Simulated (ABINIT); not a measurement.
Two runs on BN (Qingsongite).

```xyz
2
Lattice="0.0000 1.8075 1.8075 1.8075 0.0000 1.8075 1.8075 1.8075 0.0000" Properties=species:S:1:pos:R:3 pbc="T T T"
B     0.0000    0.0000    0.0000
N     0.9037    0.9038    0.9037
```

The cell and positions come from the Crystallography Open Database and are kept as given unless a step says otherwise.

The first (ABINIT, G0W0 on PBE, norm-conserving files, 8×8×8 mesh, 58 bands, screening to 217.7 eV, Godby-Needs plasmon pole) moved the gap on the mesh from 4.53 eV to 5.95 eV.

What gap does the second give (ABINIT, self-consistent COHSEX on PBE, norm-conserving files, 8×8×8 mesh, 58 bands, screening to 217.7 eV, static, carried to self-consistency)?

7.93 eV, that is +1.98 eV from the first. The static self-energy lacks the factor Z, and iterating it weakens the screening, so it overshoots.

In the updated screening the q = 0 part is built from Kohn-Sham bands under a rigid shift, the other q from the quasiparticle levels.

Measured cost of this study's runs, whether or not they are used above (ABINIT, PBE, BN, 2 atoms, cutoff 36 Ha), all on 8 MPI ranks of AMD EPYC 9R45 (Zen 5), shared host:

| run | k-mesh | bands | screening cutoff | frequencies | runs | wall time |
| --- | --- | --- | --- | --- | --- | --- |
| SCF | 10×10×10 | – | – | – | 1 | 2.3 s |
| states at fixed density | 8×8×8 | 66 | – | – | 1 | 2.8 s |
| screening | 8×8×8 | 58 | 8 Ha | plasmon pole | 1 | 11 s |
| G0W0 self-energy | 8×8×8 | 58 | 8 Ha | plasmon pole | 1 | 2.4 s |
| self-consistent COHSEX self-energy, one cycle | 8×8×8 | 58 | 8 Ha | – | 7 | 32 to 35 s each |
| screening, one cycle | 8×8×8 | 58 | 8 Ha | – | 12 | 1.9 to 11 s each |

Each time is that of one step. Some steps read the files of earlier runs, which need not all be listed here.

[Paths, hosts, dates, memory and timing lines, banners, echoed tables and standing remarks are left out of the program output.]

[Logs are printed without paths, hosts, clocks, repeated set-up lines and the standing remarks that a program may print on its own settings, such as how far it seeks lower states.]

[Runs of the session that timed out or met a known fault of the program may be left out.]

[Hosts, paths, dates, database ids (printed as entryN), source tags and the programs' standing remarks are cut or masked in the printed files.]

[G0W0 gaps are taken among the corrected bands and points alone; a level outside them can change the order at an edge.]

[Where the unnamed code stands beside ABINIT at settings called matched, ABINIT's density can come from a denser mesh and the files from another edition; pairs whose starting gaps differed by over 0.03 eV were left out, so agreement reads better than it is.]
